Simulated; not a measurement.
# Cl_N in GaN (F-43m), charge +1, part 2 of 2

One charge state (+1) of a substitutional impurity in GaN (F-43m), run in a cell of 54 host atoms with 1 N taken out and 1 Cl put in.

Plane-wave PAW DFT, r2SCAN and PBEsol; relaxation and single points of a defect supercell at fixed charge in a uniform background.

So far: The starting structure; Relaxation, r2SCAN; Single point on the relaxed structure.

## (3) Single point on the relaxed structure (continued)

Valence density in the ac plane at fractional y = 0.417, through the centre, with atoms of N and Cl within 0.45 Å of it. It is the smooth field of the valence electrons, not physical close to the nuclei.

Ten even steps from '0' (0.1 e/Å³) to '9' (3.4 e/Å³), each cell a mean:
```
211110123211111123211111123
210000001210000001210000001
110000000110000000110000001
221000001222000001221000001
476200001377300001476300001
499721001389830001389820001
269941111259951101259951101
123431111113431122123431122
210110001000110123211110123
110000000000000001110000001
110000000110000000110000000
221000001332100001221000001
476200001444310001377300001
499720001432431000389830001
269941000243342000158951101
123431100123442000113431122
211111111001111001111110123
210000011000000000110000001
110000001100000000110000000
221000001221000000221000001
476300001366200001366200001
389820001389820001389720001
259951101259951001269951101
123431122123532112123532122
```
Columns run along a (9.5 Å), rows up along c (9.5 Å). Atoms in or near the plane, at fractional coordinates: N at (0.08, 0.08), N at (0.08, 0.42), N at (0.08, 0.75), N at (0.42, 0.08), Cl at (0.42, 0.42), N at (0.42, 0.75), N at (0.75, 0.08), N at (0.75, 0.42), N at (0.75, 0.75).

Electrostatic potential energy in the ac plane at fractional y = 0.417, through the centre, with atoms of N and Cl within 0.45 Å of it. With pseudopotentials it is smooth inside the atoms' cores, unlike the true potential.

Ten even steps from '0' (-38 eV) to '9' (14 eV), each cell a mean:
```
879999789879999779879999779
778999977778999977778999977
778999998788999998778999998
878999999878999999878999999
523799999622699999623799999
500178888610179999600179999
840058777840048777840058777
786578777787568778786568778
879999877789999779879999789
778999988889999977778999977
789999998889999998788999998
878999998556899999878999999
523799997211489999622699999
500179998310148999610179999
840058888620027888840048777
786578777863237887786568778
879998777788778887778999779
778999777789999987777899877
778999987789999999777899998
878999998889999999888999999
623799999623799999623799999
600179999600179999600179999
840058777840048878840048777
786568778786468777786468778
```
Columns run along a (9.5 Å; values clipped at the 3rd and 97th percentile), rows up along c (9.5 Å). Atoms in or near the plane, at fractional coordinates: N at (0.08, 0.08), N at (0.08, 0.42), N at (0.08, 0.75), N at (0.42, 0.08), Cl at (0.42, 0.42), N at (0.42, 0.75), N at (0.75, 0.08), N at (0.75, 0.42), N at (0.75, 0.75).

## (4) Single point, PBEsol

PBEsol on the same structure is run to see how far the result rests on the functional, though not on the errors that semilocal functionals share.

Contents of qp1_M1.pbesol/input.yaml:

```yaml
crystal:
  checkpoint: "../qp1_M1.relax.run"
  host: checkpoint
total_charge: 1
basis:
  ecutwfc: 420
  xc_grid: 2
hamiltonian:
  xc: pbesol
  pseudopotentials: { kind: paw, paw: { folder: soft_1 }, xc_functional: pbe }
kpoints:
  mp_grid: { grid: [2, 2, 2], shift: [0.5, 0.5, 0.5] }
magnetization:
  spin_polarized: true
  initial_magnetization: 1
  spin_locking: { lock_magnetization: hard }
scf:
  occupations: { method: fermi_dirac, width: 0.01 }
  max_iter: 100
output:
  forces: true
  eigenvalues: true
  charged_corrections:
    epsilon: 6.0
    static_epsilon: 10.56
    defect_position: [0.416667, 0.416667, 0.416667]
checkpoint:
  write: "../qp1_M1.pbesol.run"
  compress: false
  write_wavefunctions: false
  write_every: 100000
```

Run with:

```console
$ dft run input.yaml --threads 4 --pin off --max-ram 15073MiB --backend cpu --events-out ev --progress --plain --runs-dir out
```

Elapsed: 2 min, on 4 threads of Intel Xeon Platinum 8259CL at 2.50GHz (Skylake/Cascade Lake), shared host; peak memory 3.8 GiB.

Under PBEsol at a 2×2×2 shifted mesh the largest force component on this structure is 0.05 eV/Å.

The atoms' spheres hold 0.39 of the 1 μB, none over 0.03 μB.

From the caveats of place-levels on the r2SCAN run of this state at a 2×2×2 shifted mesh, each cut to its opening words:

- charge +1 (1 μB): it parts from the run at its places by a charge that spreads by about 2.7 Å along one vector (1.3 Å or more is wide), by its potential at epsilon 6, taken for [...]
- charge +1 (1 μB): a band-filling correction moves a carrier to the host's band edge, which changes its energy by -0.569 eV
- charge +1 (1 μB): its alignment with the host at atomic sites is doubtful: the mean over the far sites moves by -0.1813 eV from their farther parts to their nearer, more than [...]
- charge +1 (1 μB): flagged: stability check not made

## (5) Outcome

```
charge                                                                 : +1
total moment                                                           : 1.00 μB, locked in the input
energy gained in the first finished relaxation of this state as set up : 7.24 eV, from the randomly displaced start
largest displacement from the ideal sites (r2SCAN)                     : 0.40 Å
neighbours of Cl28 (r2SCAN)                                            : Ga 2.35, Ga 2.35, Ga 2.35, Ga 2.35, N 3.20, N 3.20, N 3.20, N 3.20, N 3.20, N 3.20, N 3.20, N 3.20, N 3.20, N 3.21 Å
move of Cl28 off its site                                              : 0.00 Å
states at the filling edge                                             : highest filled above lowest empty
```

What this shows: At charge +1 the cell relaxes by 7.24 eV from its start (a figure that depends in part on that start) in its first finished relaxation; after the last one (r2SCAN) atoms stand up to 0.40 Å from the ideal sites. place-levels (r2SCAN) holds charge +1 at 1 μB, and puts (+2/+1) at 2.25 eV (with band filling) and (+1/0) at 3.03 eV (with band filling) (no change of the lowest state) above the valence top, with a gap of 2.17 eV. The energy fell by 7.240 eV from the randomly displaced start; against the sites as typed, Ga27 ends farthest off, by 0.40 Å, once the mean shift is taken out. Against a neutral run at the same places, place-levels reads the difference in charge as wide (2.65 Å where it is widest against the cell, wide from 1.35 Å); the carrier so read can be that of either run. Under r2SCAN at a 2×2×2 shifted mesh, the highest filled level lies above the lowest empty one, over k-points or spin channels, which fixed occupations don't describe. Under r2SCAN at a 2×2×2 shifted mesh, the place-levels run that reads this state adds a band-filling term of -0.57 eV, which it does where it finds carriers beyond a band edge of the host. Under r2SCAN the spin or a carrier reads as spread out; as far as it is, those hyperfine couplings shrink as the cell grows and aren't those of a centre alone. Under PBEsol at a 2×2×2 shifted mesh, the place-levels run that reads this state adds a band-filling term of -0.59 eV, which it does where it finds carriers beyond a band edge of the host. Keep in mind: r2SCAN makes the gap too small and tends to spread out bound carriers.

[Logs are printed without paths, hosts, clocks, repeated set-up lines and the standing remarks that a program may print on its own settings, such as how far it seeks lower states.]

[Hosts, paths, dates, database ids (printed as entryN), source tags and the programs' standing remarks are cut or masked in the printed files.]

[A defect's name tells the site on which it was built; relaxed atoms can leave that site.]

[For some hosts the program warned that the k-mesh of the response run may be too coarse for force constants and the static dielectric constant; such warnings are not shown here.]
